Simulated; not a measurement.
# The substitutional impurity Zr_Sn in SnO2 (P4_2/mnm) at charge +1, part 2 of 2

One charge state (+1) of a substitutional impurity in SnO2 (P4_2/mnm), run in a cell of 72 host atoms with 1 Sn taken out and 1 Zr put in.

Plane-wave PAW DFT, r2SCAN; relaxation and single points of a defect supercell at fixed charge in a uniform background.

So far: Starting point; Relaxing the atoms, r2SCAN.

### Step 3. Single point on the relaxed structure

Level of this step: plane-wave PAW DFT, r2SCAN; single point of a charged defect supercell on the structure relaxed with r2SCAN; PAW set soft_1.

The relaxed structure is kept and the sampling changed to a 2×2×2 shifted mesh. This run also reports how far each state near the gap is spread, and the spin density at the nuclei.

The sampling is now a 2×2×2 shifted mesh.

The input, qp1_M1.point/input.yaml:

```yaml
crystal:
  checkpoint: "../qp1_M1.relax.run"
  host: checkpoint
total_charge: 1
basis:
  ecutwfc: 500
  xc_grid: 2
hamiltonian:
  xc: r2scan
  pseudopotentials: { kind: paw, paw: { folder: soft_1 } }
kpoints:
  mp_grid: { grid: [2, 2, 2], shift: [0.5, 0.5, 0.5] }
magnetization:
  spin_polarized: true
  initial_magnetization: 1
  spin_locking: { lock_magnetization: hard }
scf:
  occupations: { method: fermi_dirac, width: 0.01 }
  max_iter: 60
output:
  forces: true
  eigenvalues: true
  charged_corrections:
    epsilon: [4.6, 4.6, 4.91]
    static_epsilon: [13.48, 13.48, 10.42]
    defect_position: [0.5, 0.5, 0.666667]
  eigenstates: { localisation: true }
  populations: true
  efg: {}
checkpoint:
  read: "../qp1_M1.relax.run"
  write: "../qp1_M1.point.run"
  compress: false
  write_wavefunctions: false
  write_every: 100000
```

Started as:

```sh
> dft run input.yaml --threads 4 --pin off --max-ram 15073MiB --backend cpu --events-out ev --progress --plain --runs-dir out
```

Numbers of over 12 decimals in the logs are rounded to 6 here.

Log:

```text
[...]
crystal.checkpoint: the structure is that of <dir>, a `relax` run, at its step 4: its result, under r2scan at a charge of 1 e; 72 atoms read, 0 with a starting moment; crystal.structure_sha256 for this input is
Zr, Sn: output.efg is read without spin–orbit coupling, which moves field gradients at and beside such atoms by some per cent and up to a factor of two; PAW files take it under magnetization.noncollinear and magnetization.spin_orbit
[...]
Crystal: 72 atoms, lattice volume = 869.415 Å³
Basis set: ecut = 500 eV, 22119 PW (Γ), exchange–correlation on 144×144×144 points (8 copies of the dense FFT grid, shifted against one another)
Bands: 383, of which v1, the nominal top of the filled ones, is band 311 counted from 1 (310 counted from 0)
Symmetry: 1 space group operations
[...]
k-points: 4 of 8 (time reversal used)
[...]
Stability of the state it starts from, as read at its close in the collinear treatment: not read, because the mixer in use, unlike msr1, does not test its closes by its own steps (another_mixer); its run was given moments
Starting moments: Σ|m| = 1 μB on 72 of 72 sites; this step starts from the density that it was given
[...]
SCF iter   8: F=-170401.151930 eV  HF=-170401.151930 eV  |F-HF|=1.03e-8  |Δ(HF+E_count)|=   5.01e-8  Δρ=8.10e-7 (↑8.10e-7 ↓7.13e-7)  dr2=1.51e-8  dr2_τ=2.33e-10  dr2_m=2.30e-10  M=1.000 μB ∫|m|=1.199 μB  ethr=1.22e-11  ⟨swp⟩=3.0  Hψ=6722  notcnv=0
SCF 1 converged in 8 iterations: F = -170401.151930 eV  dr2 = 1.51e-8
[...]
this state was not tested for a lower state beside it, because the mixer in use, unlike msr1, does not test its closes by its own steps (another_mixer; see scf.mixing.algorithm and scf.lower_state_search)
SCF converged after 8 iterations
Magnetization: 1.0000 μB (311.0000 up, 310.0000 down)
Absolute magnetization: 1.1992 μB (∫|ρ↑−ρ↓|, with the PAW one-centre terms)
[...]
Per-site moments (μB) at R_I (Å): [(-0.000675418, 0.848445), (-0.000654012, 0.848203), (0.022015, 0.848484), [... 69 left out ...]
Free energy (F): -170401.151930 eV
[...]
Internal energy: -170401.151930 eV  (E = F + TS)
E sigma→0 (E₀):  -170401.151930 eV
Entropy (-TS):   -0.000000 eV (-0.000 meV/atom)
Fermi energy:    8.754292 (↑ 10.317254, ↓ 8.640541) eV
[...]
--- Forces (eV/Å), atoms counted from 1 ---
  atom   1  Sn     0.00321611     0.00348697     0.00378444
  atom   2  Sn     0.00232948     0.00198178     0.00353000
  [... 15 atoms left out ...]
  atom  18  O     -0.00595616    -0.00399908    -0.00103113
  [... 9 atoms left out ...]
  atom  28  O     -0.00053658     0.00204259     0.00782905
  [... 5 atoms left out ...]
  atom  34  O     -0.00646333     0.00076058    -0.00410667
  [... 10 atoms left out ...]
  atom  45  O      0.00684366    -0.00017539     0.00567021
  [... 5 atoms left out ...]
  atom  51  O      0.00069495    -0.00401332    -0.00506958
  [... 1 atom left out ...]
  atom  53  O      0.00556060     0.00632256     0.00013697
  [... 2 atoms left out ...]
  atom  56  Sn     0.00463501     0.00059506     0.00452210
  [... 5 atoms left out ...]
  atom  62  Sn    -0.00388057    -0.00015020    -0.00558426
  [... 5 atoms left out ...]
  atom  68  Zr     0.00430241     0.00082303    -0.00207573
  [... 2 atoms left out ...]
  atom  71  O      0.00377572    -0.00044772     0.00474371
  [... 1 atom left out ...]
  max |Σ_I F_I| component: 9.18e-4 eV/Å
--- PAW observables at the nuclei: V_zz in 10²¹ V/m², potentials from the cell's mean, atoms counted from 1 ---
  [... 34 lines on atoms farther from the defect left out ...]
  atom  18  O  V_zz =    -6.449072   η = 0.8357   by run symmetry: allowed
            electrostatic potential = -627.070727 V   contact ρ = 2155.564135 e/Å³   contact ρ_s (e/Å³): all electrons +0.017999, valence +0.057065
  [... 18 lines on atoms farther from the defect left out ...]
  atom  28  O  V_zz =    +7.034697   η = 0.7215   by run symmetry: allowed
[...]
atom  34  O  V_zz =    +7.031150   η = 0.7227   by run symmetry: allowed
[...]
atom  45  O  V_zz =    +7.030296   η = 0.7246   by run symmetry: allowed
[...]
atom  51  O  V_zz =    +7.029559   η = 0.7245   by run symmetry: allowed
[...]
atom  53  O  V_zz =    -9.612386   η = 0.1258   by run symmetry: allowed
[...]
atom  56  Sn V_zz =    +4.027412   η = 0.8182   by run symmetry: allowed
[...]
atom  62  Sn V_zz =    +4.023704   η = 0.8194   by run symmetry: allowed
[...]
atom  68  Zr V_zz =    +8.557944   η = 0.4788   by run symmetry: allowed
[...]
atom  71  O  V_zz =    -6.448021   η = 0.8359   by run symmetry: allowed
[...]
F Makov-Payne    = n/a  (the rows are of the electrons' constant alone; dft place-levels tells what screens the charge)
[...]
--- Band table (eV; the first three rows and the last of 8) ---
[...]
[... further k-points left out ...]
--- Löwdin populations: 72 sites ---
  site symbol       q [e]    m [muB]
     0     Sn     12.1318    -0.0037
     1     Sn     12.1298    -0.0036
  [... 15 atoms left out ...]
    17      O      6.8109     0.0242
  [... 9 atoms left out ...]
    27      O      6.8142     0.0233
  [... 5 atoms left out ...]
    33      O      6.8141     0.0232
  [... 10 atoms left out ...]
    44      O      6.8142     0.0233
  [... 5 atoms left out ...]
    50      O      6.8142     0.0233
  [... 1 atom left out ...]
    52      O      6.8503     0.0225
  [... 2 atoms left out ...]
    55     Sn     12.1282    -0.0036
  [... 5 atoms left out ...]
    61     Sn     12.1282    -0.0036
  [... 5 atoms left out ...]
    67     Zr     10.3255    -0.0091
  [... 2 atoms left out ...]
    70      O      6.8109     0.0243
  [... 1 atom left out ...]
  spilling = 0.004937 (of n_electrons = 621.000000)
```

It took 7.3 min on 4 threads of Arm Neoverse V1, shared host; peak memory 8.1 GiB; 28 min of CPU time.

Under r2SCAN at a 2×2×2 shifted mesh the largest force component on this structure is 0.02 eV/Å.

States next to the filling edge at the first k-point, on the run's own zero (eigenstates.tsv). The participation number counts the atoms that a state is spread over, of 72; bands count from 0.

| spin | band | energy (eV) | occupation | participation | largest share on | share |
| --- | --- | --- | --- | --- | --- | --- |
| down | 304 | 8.343 | 1.00 | 43.5 | O21 | 0.04 |
| down | 305 | 8.360 | 1.00 | 38.0 | O65 | 0.05 |
| down | 306 | 8.367 | 1.00 | 38.5 | O47 | 0.04 |
| down | 307 | 8.449 | 1.00 | 34.1 | O59 | 0.05 |
| down | 308 | 8.464 | 1.00 | 33.8 | O24 | 0.05 |
| down | 309 | 8.476 | 1.00 | 48.6 | O28 | 0.03 |
| down | 310 | 8.802 | 0.00 | 48.8 | O4 | 0.02 |
| down | 311 | 11.946 | 0.00 | 68.4 | Sn1 | 0.02 |
| down | 312 | 13.281 | 0.00 | 11.4 | Zr68 | 0.27 |
| down | 313 | 13.364 | 0.00 | 47.5 | Sn32 | 0.04 |
| down | 314 | 13.638 | 0.00 | 54.8 | Sn7 | 0.05 |
| up | 305 | 8.277 | 1.00 | 38.9 | O71 | 0.04 |
| up | 306 | 8.282 | 1.00 | 39.6 | O47 | 0.04 |
| up | 307 | 8.365 | 1.00 | 35.1 | O59 | 0.05 |
| up | 308 | 8.378 | 1.00 | 34.6 | O24 | 0.05 |
| up | 309 | 8.386 | 1.00 | 48.7 | O51 | 0.03 |
| up | 310 | 8.706 | 1.00 | 48.8 | O4 | 0.02 |
| up | 311 | 11.927 | 0.00 | 68.4 | Sn1 | 0.02 |
| up | 312 | 13.271 | 0.00 | 12.2 | Zr68 | 0.26 |
| up | 313 | 13.345 | 0.00 | 47.4 | Sn32 | 0.04 |
| up | 314 | 13.623 | 0.00 | 54.9 | Sn7 | 0.05 |
| up | 315 | 13.746 | 0.00 | 12.0 | Zr68 | 0.27 |

Under r2SCAN at the first k-point of a 2×2×2 shifted mesh, the highest filled state is spin up, spread over 49 of 72 atoms, and the lowest empty one, 0.10 eV above it, is spin down, spread over 49 of 72 atoms.

Valence electrons by atom (Löwdin), nearest atoms first, with the excess over far atoms of the same element, which can also hold differences between inequivalent host sites (the log counts sites from 0):

| atom | distance from the centre (Å) | electrons | excess |
| --- | --- | --- | --- |
| Zr68 | 0.00 | 10.325 | - |
| O18 | 2.09 | 6.811 | -0.039 |
| O71 | 2.09 | 6.811 | -0.039 |
| O51 | 2.09 | 6.814 | -0.036 |
| O45 | 2.09 | 6.814 | -0.036 |
| O34 | 2.10 | 6.814 | -0.036 |
| O28 | 2.10 | 6.814 | -0.036 |
| Sn56 | 3.21 | 12.128 | -0.003 |

The atoms' spheres hold 0.99 of the 1 μB, none over 0.03 μB.

Isotropic hyperfine couplings from the contact spin densities (Fermi contact term with core polarisation, no dipolar part), the largest:

| atom | isotope | distance from the centre (Å) | contact spin density (e/Å³) | A (MHz) |
| --- | --- | --- | --- | --- |
| Sn44 | 119Sn | 5.73 | -0.189 | 47.0 |
| Sn38 | 119Sn | 5.73 | -0.189 | 46.9 |
| Sn20 | 119Sn | 5.73 | -0.189 | 46.8 |
| Sn26 | 119Sn | 5.73 | -0.188 | 46.8 |
| Sn37 | 119Sn | 5.86 | -0.188 | 46.8 |
| Sn19 | 119Sn | 5.87 | -0.188 | 46.8 |
| Sn55 | 119Sn | 5.86 | -0.186 | 46.1 |
| Sn1 | 119Sn | 5.86 | -0.186 | 46.1 |
| Sn67 | 119Sn | 3.74 | -0.185 | 45.9 |
| Sn61 | 119Sn | 3.75 | -0.185 | 45.9 |

From the caveats of place-levels on the r2SCAN run of this state at a 2×2×2 shifted mesh, each cut to its opening words:

- charge +1 (1 μB): it parts from the run at its places by a charge that spreads by about 4.6 Å along one vector (1.6 Å or more is wide), by its potential at epsilon [4.6, 4.6, [...]
- charge +1 (1 μB): a band-filling correction moves a carrier to the host's band edge, which changes its energy by -0.236 eV
- charge +1 (1 μB): flagged: stability check not made

### Step 4. What came out

| Property | Result |
| --- | --- |
| charge | +1 |
| total moment | 1.00 μB, locked in the input |
| energy gained in the first finished relaxation of this state as set up | 1.71 eV, from the randomly displaced start |
| largest displacement from the ideal sites | 0.03 Å |
| neighbours of Zr68 | O 2.09, O 2.09, O 2.10, O 2.10, O 2.10, O 2.10 Å |
| move of Zr68 off its site | 0.00 Å |
| highest filled state at the first k-point | spin up, spread over 49 of 72 atoms |
| lowest empty state at the first k-point | 0.10 eV above it, spin down, spread over 49 of 72 atoms |

At charge +1 the cell relaxes by 1.71 eV from its start (a figure that depends in part on that start) in its first finished relaxation; after the last one (r2SCAN) atoms stand up to 0.03 Å from the ideal sites; at the first k-point the highest filled state is spread over 49 of 72 atoms and the lowest empty one lies 0.10 eV above it. place-levels (r2SCAN) holds charge +1 at 1 μB, and puts (+1/0) at 0.00 eV (with band filling) above the valence top, with a gap of 1.80 eV. The energy fell by 1.714 eV from the randomly displaced start; against the sites as typed, O28 ends farthest off, by 0.03 Å, once the mean shift is taken out. Against a neutral run at the same places, place-levels reads the difference in charge as wide (4.60 Å where it is widest against the cell, wide from 1.65 Å); the carrier so read can be that of either run. Under r2SCAN at a 2×2×2 shifted mesh, the place-levels run that reads this state adds a band-filling term of -0.24 eV, which it does where it finds carriers beyond a band edge of the host. Under r2SCAN the spin or a carrier reads as spread out; as far as it is, those hyperfine couplings shrink as the cell grows and aren't those of a centre alone. What this leaves open: r2SCAN makes the gap too small and tends to spread out bound carriers; spin–orbit coupling, which can matter with heavy atoms, is left out.

[Logs are printed without paths, hosts, clocks, repeated set-up lines and the standing remarks that a program may print on its own settings, such as how far it seeks lower states.]

[Hosts, paths, dates, database ids (printed as entryN), source tags and the programs' standing remarks are cut or masked in the printed files.]

[A defect's name tells the site on which it was built; relaxed atoms can leave that site.]

[For some hosts the program warned that the k-mesh of the response run may be too coarse for force constants and the static dielectric constant; such warnings are not shown here.]
